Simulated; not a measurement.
# Bands by layer and vacuum level of the (110) face of bcc Ta (6-atom slab), part 2 of 2

Aim: the bands that angle-resolved photoemission would see on the (110) face of bcc Ta (6-atom slab), and the vacuum level. Spin–orbit coupling is left out of the bands unless a step names it.

DFT, PBEsol, plane-wave PAW, default files, scalar-relativistic.

So far: Starting point; Bands by layer.

### Step 2. Bands by layer (continued)

Shapes are the site's partial DOS without matrix elements, which overweights lines from ligand s bands. Table of intensity, Ta L-beta5 by emission energy less the core level's binding energy, zero at the Fermi level; read off at these points:

emission energy less the core level's binding energy (eV), intensity, Ta L-beta5 (% of the unpolarised maximum) and a bar from the least value:
```
    -9.57       12.0 
    -9.28       13.0 
    -8.97       14.0 #
    -8.68       15.2 #
    -8.38       16.6 ##
    -8.07       18.1 ##
    -7.78       19.8 ###
    -7.47       21.7 ###
    -7.17       23.9 ####
    -6.88       26.4 #####
    -6.58       29.2 ######
    -6.28       32.4 #######
    -5.97       36.0 ########
    -5.67       40.0 ##########
    -5.38       44.4 ###########
    -5.08       49.2 #############
    -4.78       54.3 ##############
    -4.47       59.8 ################
    -4.17       65.3 ##################
    -3.98       69.1 ###################
    -3.67       74.6 #####################
    -3.38       80.0 #######################
    -3.08       85.1 #########################
    -2.77       89.6 ##########################
    -2.48       93.6 ############################
    -2.17       96.8 #############################
    -1.88       98.9 ##############################
    -1.57      100.0 ##############################
    -1.48      100.0 ##############################
    -1.27       99.6 ##############################
    -0.97       97.7 #############################
    -0.68       94.4 ############################
    -0.38       89.8 ###########################
    -0.07       84.0 #########################
     0.03       81.9 ########################
     0.23       77.6 ######################
     0.53       70.8 ####################
     0.82       63.9 ##################
     1.12       57.4 ###############
     1.43       51.3 #############
```

Window up to 1.4 eV. Shell moments, by row:

| element | shell | occupied states an atom | centre of occupied part (eV) | rms width of occupied part (eV) | centre up to the window's top (eV) | rms width up to the window's top (eV) |
| --- | --- | --- | --- | --- | --- | --- |
| Ta | 6s | 0.8428 | -3.858 | 1.925 | -3.434 | 2.252 |
| Ta | 6p* | 0.1578 | -1.744 | 1.616 | -0.7365 | 1.75 |
| Ta | 5d | 3.999 | -1.784 | 1.25 | -1.343 | 1.47 |

Recipe: projected DOS times atomic cross section and asymmetry factor (linear light, 54.7° from the polarisation), occupied states only, Fermi edge at 20 K, a Lorentzian width of 0.2 eV growing by 0.05 eV per eV of binding energy, and a resolution of 0.3 eV. Each atom is damped by exp[−depth/(λ cos θ)], θ = 0° from the normal, λ from the universal curve. The files freeze Ta 4f, so the spectra stop above those lines. Curves are cut 10 eV under the photon energy, above any shell that the free atom's threshold puts out of reach, or at the lower edge of the window: 9.6 eV at 21.2 eV, 9.6 eV at 100 eV, 9.6 eV at 1486.7 eV and 9.6 eV at 5414.7 eV. A star in tables and legends marks shells that hold the states left over by the projection (1.6 % of the filled ones), a stand-in for orbitals that the files don't project on. Matrix elements of the solid and inelastic losses aren't modelled, nor non-dipole terms, which matter above 3 keV.

Share of each shell in the spectrum's area (%), by photon energy:

| shell | 21.2 eV | 100 eV | 1486.7 eV | 5414.7 eV |
| --- | --- | --- | --- | --- |
| Ta 6s | 0.1 | 3.0 | 3.7 | 8.7 |
| Ta 5d | 99.7 | 96.8 | 96.0 | 90.7 |

Cross sections used, in Mb an electron:

| shell | 21.2 eV | 100 eV | 1486.7 eV | 5414.7 eV |
| --- | --- | --- | --- | --- |
| Ta 6s | 0.025 | 0.0085 | 2.3e-4 | 2.4e-5 |
| Ta 5d | 5.2 | 0.059 | 0.0012 | 5.2e-5 |

Regions along c: top from 14.7 to 22.0 Å, middle from 10.0 to 14.7 Å.

States with weight above 0.08 nearest the zero at (½,0) of the zone, within the window kept, -7.8 to 1.7 eV (levels that the program groups as degenerate share a row):

| E (eV) | weight, total | weight, top | weight, middle |
| --- | --- | --- | --- |
| -3.58 | 1.00 | 0.46 | 0.08 |
| -3.34 | 1.00 | 0.43 | 0.14 |
| -3.12 | 1.00 | 0.28 | 0.44 |
| -3.07 | 1.00 | 0.25 | 0.50 |
| -2.41 | 1.00 | 0.30 | 0.39 |
| -1.53 | 1.00 | 0.27 | 0.46 |
| -1.18 | 1.00 | 0.32 | 0.35 |
| -0.98 | 1.00 | 0.44 | 0.12 |
| 0.28 | 1.00 | 0.29 | 0.42 |
| 0.33 | 1.00 | 0.29 | 0.42 |

States with weight above 0.08 nearest the zero at Γ of the zone, within the window kept, -7.8 to 1.7 eV (levels that the program groups as degenerate share a row):

| E (eV) | weight, total | weight, top | weight, middle |
| --- | --- | --- | --- |
| -0.97 | 1.00 | 0.23 | 0.55 |
| -0.49 | 1.00 | 0.43 | 0.14 |
| -0.38 | 1.00 | 0.47 | 0.05 |
| -0.38 | 1.00 | 0.30 | 0.40 |
| 0.23 | 1.00 | 0.15 | 0.69 |
| 0.23 | 1.00 | 0.43 | 0.13 |
| 0.42 | 1.00 | 0.33 | 0.33 |
| 0.63 | 1.00 | 0.24 | 0.53 |
| 0.70 | 1.00 | 0.29 | 0.43 |
| 0.70 | 1.00 | 0.28 | 0.44 |

States with weight above 0.08 nearest the zero at (0,½) of the zone, within the window kept, -7.8 to 1.7 eV (levels that the program groups as degenerate share a row):

| E (eV) | weight, total | weight, top | weight, middle |
| --- | --- | --- | --- |
| -4.33 | 2.00 | 0.54 | 0.92 |
| -3.91 | 2.00 | 0.84 | 0.32 |
| -3.26 | 2.00 | 0.64 | 0.71 |
| -1.55 | 2.00 | 0.48 | 1.05 |
| -1.42 | 2.00 | 0.80 | 0.41 |
| -1.35 | 2.00 | 0.70 | 0.60 |
| -0.33 | 2.00 | 0.64 | 0.72 |
| 0.52 | 2.00 | 0.68 | 0.63 |
| 1.49 | 2.00 | 0.71 | 0.58 |

States with weight above 0.08 nearest the zero at (½,½) of the zone, within the window kept, -7.8 to 1.7 eV (levels that the program groups as degenerate share a row):

| E (eV) | weight, total | weight, top | weight, middle |
| --- | --- | --- | --- |
| -4.33 | 2.00 | 0.54 | 0.92 |
| -3.91 | 2.00 | 0.84 | 0.32 |
| -3.26 | 2.00 | 0.64 | 0.71 |
| -1.55 | 2.00 | 0.48 | 1.05 |
| -1.42 | 2.00 | 0.80 | 0.41 |
| -1.35 | 2.00 | 0.70 | 0.60 |
| -0.33 | 2.00 | 0.64 | 0.72 |
| 0.52 | 2.00 | 0.68 | 0.63 |
| 1.49 | 2.00 | 0.71 | 0.58 |

The largest force component on a free atom is 0.010 eV/Å, so the atoms are at rest for these settings too. At the Fermi level the DOS is 7.67 states/eV a cell, and on the broadened curves Ta 5d holds 84 % of the total there.

### Step 3. Core holes

System of this step: Ta. The cell holds 12 atoms: 12 Ta. Its edges and angles: a = 5.720 Å, b = 4.671 Å, c = 24.676 Å, α = 90.0°, β = 90.0°, γ = 144.7°. It derives from Ta. How the cell was made: stoichiometric; both faces alike. Regions: L1, 2 atoms (2 Ta); L2, 2 atoms (2 Ta); L3, 2 atoms (2 Ta); mid, 2 atoms (2 Ta); rest, 4 atoms (4 Ta). Vacuum lies along c.

XPS shifts tell sites apart. Each chosen atom gets a core hole in a self-consistent pass of its own, in a cell repeated 2×1×1 to part the hole from its images.

input.yaml reads:

```yaml
crystal:
  lattice:
    - [5.720201715, 0.0, 0.0]
    - [-3.81346781, 2.6965289483, 0.0]
    - [0.0, 0.0, 24.6763128564]
  atoms:
    - { symbol: Ta_h, position: [0.5, 1.0, 0.7299215458] }
    - { symbol: Ta, position: [1.0, 1.0, 0.7299215458] }
    - { symbol: Ta_h, position: [0.5, 0.5, 0.6405974696] }
    - { symbol: Ta, position: [1.0, 0.5, 0.6405974696] }
    - { symbol: Ta_h, position: [0.5, 1.0, 0.547317899] }
    - { symbol: Ta, position: [1.0, 1.0, 0.547317899] }
    - { symbol: Ta_h, position: [0.5, 0.5, 0.452682101] }
    - { symbol: Ta, position: [1.0, 0.5, 0.452682101] }
    - { symbol: Ta, position: [0.5, 1.0, 0.3594025304] }
    - { symbol: Ta, position: [1.0, 1.0, 0.3594025304] }
    - { symbol: Ta, position: [0.5, 0.5, 0.2700784542] }
    - { symbol: Ta, position: [1.0, 0.5, 0.2700784542] }
kpoints:
  mp_grid: { grid: [14, 14, 1] }
scf:
  occupations: { method: fermi_dirac, width: 0.05 }
  n_extra_bands: 8
hamiltonian:
  xc: pbesol
  pseudopotentials: { kind: paw }
output:
  forces: true
  write_potential: true
  volumetric_format: []
  core_levels:
    shells: { Ta_h: "4f" }
    counted_from: fermi_level
    add_spin: false
```

Launch:

```sh
> dft run input.yaml --threads 4 --pin off --max-ram 8192MiB --backend cpu --events-out ev --progress --plain --runs-dir out
```

Numbers of over 12 decimals in the logs are rounded to 6 here.

Log:

```text
[...]
Crystal: 12 atoms, lattice volume = 380.624 Å³
Basis set: ecut = 420 eV, 7499 PW (Γ), exchange–correlation on 80×64×360 points (8 copies of the dense FFT grid, shifted against one another)
Bands: 86, of which v1, the nominal top of the filled ones, is band 78 counted from 1 (77 counted from 0)
Symmetry: 4 space group operations
[...]
k-points: 64 of 196
[...]
SCF iter   1: F=—  HF=-117673.318541 eV  |F-HF|=—  |Δ(HF+E_count)|=         —  Δρ=1.05e-2  dr2=1.82e1  ethr=1.77e-3  ⟨swp⟩=8.9  Hψ=26102  notcnv=0  defer=2
[...]
SCF iter   8: F=-117673.016036 eV  HF=-117673.016036 eV  |F-HF|=1.69e-8  |Δ(HF+E_count)|=   5.44e-8  Δρ=1.56e-6  dr2=4.33e-8  ethr=6.41e-11  ⟨swp⟩=13.8  Hψ=52246  notcnv=0
the search or the solves at the SCF's close seem to have found levels that the self-consistency loop had missed (the run counts 1). By its estimate they hold under 1e-12 electrons; where the run keeps them, the occupations were computed again with them
SCF 1 converged in 8 iterations: F = -117673.016036 eV  dr2 = 4.33e-8
[...]
── core hole 1/4: 4f of Ta_h 0 ──
── 4f of Ta_h 0: 22.934 eV over the cell without the hole, in 11 iterations ──
── core hole 2/4: 4f of Ta_h 2 ──
── 4f of Ta_h 2: 22.620 eV over the cell without the hole, in 10 iterations ──
── core hole 3/4: 4f of Ta_h 4 ──
── 4f of Ta_h 4: 22.571 eV over the cell without the hole, in 10 iterations ──
── core hole 4/4: 4f of Ta_h 6 ──
── 4f of Ta_h 6: 22.571 eV over the cell without the hole, in 10 iterations ──
SCF converged after 8 iterations
Free energy (F): -117673.016036 eV
[...]
Internal energy: -117672.892208 eV  (E = F + TS)
E sigma→0 (E₀):  -117672.954122 eV
Entropy (-TS):   -0.123828 eV (-10.319 meV/atom)
Fermi energy:    8.579645 eV
[...]
--- Forces (eV/Å), atoms counted from 1 ---
  atom   1  Ta_h     0.00000000    -0.00000000    -0.02231739
  atom   2  Ta       0.00000000    -0.00000000    -0.02231739
  atom   3  Ta_h     0.00000000     0.00000000     0.01612019
  atom   4  Ta       0.00000000     0.00000000     0.01612009
  atom   5  Ta_h     0.00000000    -0.00000000    -0.16202817
  atom   6  Ta       0.00000000    -0.00000000    -0.16202805
  atom   7  Ta_h     0.00000000     0.00000000     0.16202775
  atom   8  Ta       0.00000000     0.00000000     0.16202799
  atom   9  Ta      -0.00000000    -0.00000000    -0.01611972
  atom  10  Ta       0.00000000    -0.00000000    -0.01612002
  atom  11  Ta       0.00000000     0.00000000     0.02231730
  atom  12  Ta       0.00000000     0.00000000     0.02231690
  max |Σ_I F_I| component: 5.18e-7 eV/Å
--- Band table (eV; the first three rows and the last of 64) ---
  k-point 0: bands = [... 74 lower, 8.8564, 8.9059, 9.0042, 9.2122, 9.2808, 9.2827, 9.6488, 9.7962, ... 4 higher]
  k-point 1: bands = [... 74 lower, 8.7423, 8.7803, 8.8967, 9.1333, 9.2812, 9.3366, 9.5083, 9.8826, ... 4 higher]
  k-point 2: bands = [... 74 lower, 8.5081, 8.5085, 8.7855, 8.8498, 8.9086, 9.3031, 9.3116, 9.6679, ... 4 higher]
  k-point 63: bands = [... 74 lower, 8.6459, 8.6459, 8.6520, 8.6520, 9.3184, 9.3184, 9.6318, 9.6318, ... 4 higher]
--- Core levels from the Fermi level (as output.core_levels.counted_from types it; a hole's nearest image at 3.3 Å) ---
  the holes have no spin, as output.core_levels.add_spin types it
  atom         alike  shell      binding/eV   shift/eV difference/eV images/eV   SCF
  Ta_h 0           1     4f          22.934     +0.000        22.934         –    11
  Ta_h 2           1     4f          22.620     -0.314        22.620         –    10
  Ta_h 4           1     4f          22.571     -0.364        22.571         –    10
  Ta_h 6           1     4f          22.571     -0.364        22.571         –    10
  the dataset of Ta_h with a 4f hole: scattering error 0.245 eV; outside its bounds: its channels together can move a line by 0.249 eV; free atom: scalar-relativistic, large and small components
  the two lines of Ta_h's 4f: 4f5/2 +1.080 eV and 4f7/2 -0.810 eV off its levels, 3 : 4 in strength
```

Elapsed: 5 min, on 4 threads of Intel Xeon at 2.80GHz (Skylake/Cascade Lake), shared host; peak memory 2 GiB.

Numbers from this step:

```yaml
free_energy: -117673.0160 eV
energy_at_zero_smearing: -117672.9541 eV
smearing_term_ts: 0.1238 eV
fermi_energy: 8.580 eV
symmetry_operations: 4
```

Each level is the free energy with the hole less that without it. The electron goes to the Fermi level, so the difference is a binding energy from E_F. The hole's nearest image is 3.3 Å away, so near that the screening clouds of neighbouring holes overlap, and the holes carry no spin, so absolute levels are rough.

| atom | region | shell | level (eV) | shift (eV) | j lines (eV) | doubts |
| --- | --- | --- | --- | --- | --- | --- |
| Ta1 | layer 1 | 4f | 22.93 | +0.36 | 24.01 / 22.12 | dataset error 0.25 eV |
| Ta3 | layer 2 | 4f | 22.62 | +0.05 | 23.70 / 21.81 | dataset error 0.25 eV |
| Ta5 | layer 3 | 4f | 22.57 | +0.00 | 23.65 / 21.76 | dataset error 0.25 eV |
| Ta7 | middle | 4f | 22.57 | +0.00 | 23.65 / 21.76 | dataset error 0.25 eV |

Levels of p, d and f shells are means over their two j lines, weighted by degeneracy; the splitting comes from the atom's own solve. Shifts count from the last listed atom of each element.

The Ta 4f lines of the listed atoms alone (other atoms of the cell aren't counted), as Gaussians 0.5 eV wide, no depth weighting. The intensity by Ta 4f level; read off at these points:

Ta 4f level (eV), intensity (%) and a bar:
```
    20.80          0 
    21.00          0 
    21.20          2 #
    21.40         19 ######
    21.60         66 ####################
    21.80        100 ##############################
    22.00         78 ########################
    22.20         41 ############
    22.40         14 ####
    22.60          3 #
    22.80          0 
    23.00          1 
    23.20          6 ##
    23.40         32 ##########
    23.60         68 #####################
    23.71         75 #######################
    23.80         70 #####################
    24.00         43 #############
    24.20         19 ######
    24.40          5 #
    24.60          1 
    24.80          0 
    25.00          0
```

### Step 4. Outcome

```json
{
  "work function": "4.81 eV",
  "states held at the top": "-0.38 eV at Γ (47 % on each face)",
  "Ta 5d centre of the filled part above −10 eV, from the plotted curve, layer 1": "-1.62 eV",
  "Ta 5d centre of the filled part above −10 eV, from the plotted curve, layer 3": "-1.78 eV",
  "Ta 5d centre of the filled part above −10 eV, from the plotted curve, middle": "-1.78 eV",
  "Ta core shifts among the listed atoms, from the last listed one": "+0.00 to +0.36 eV"
}
```

**Reading.** The Fermi level of the (110) face of bcc Ta (6-atom slab) lies 4.81 eV below the vacuum. 1 level of weight over 0.3 between −3.0 and 1.7 eV at the labelled points keeps to the outer layers (over 36 % in the top region, under 6 % in the middle), as surface states do (in so thin a slab a quantum-well level with a node in the middle can look the same); it lies at -0.38 eV (Γ). Core shifts: Ta +0.00 to +0.36 eV. Among the sites run, the most bound Ta 4f level is that of Ta1 (layer 1), bonded to 10 Ta; the least bound, 0.36 eV shallower, that of Ta7 (middle), tied with Ta5, bonded to 14 Ta. At 21.2 eV the valence spectrum has its highest listed peaks within 9.15 eV at 0.6 eV (Ta 5d), 1.4 eV (Ta 5d) and 3.0 eV (Ta 5d). At 1486.7 eV the valence spectrum has its highest listed peaks within 9.15 eV at 0.5 eV (Ta 5d), 1.4 eV (Ta 5d) and 3.0 eV (Ta 5d). The shell named is the one with most of the intensity, cross sections included, not always the one with most states there. Small or evenly spaced maxima in the DOS and spectra can be ripples of the k-mesh or the slab's few quantum-well levels. Spin–orbit coupling is left out, which matters for the heavy atoms here. The slab's own atoms span 11.3 Å, so bulk bands appear as a few quantum-well levels, and states of the two faces can mix.

[Logs are printed without paths, hosts, clocks, repeated set-up lines and the standing remarks that a program may print on its own settings, such as how far it seeks lower states.]

[Hosts, paths, dates, database ids (printed as entryN), source tags and the programs' standing remarks are cut or masked in the printed files.]

[Maps of the electrostatic potential energy from the program leave out the sawtooth potential of an applied field or a dipole correction, so their vacuum need not be flat; work functions include it.]
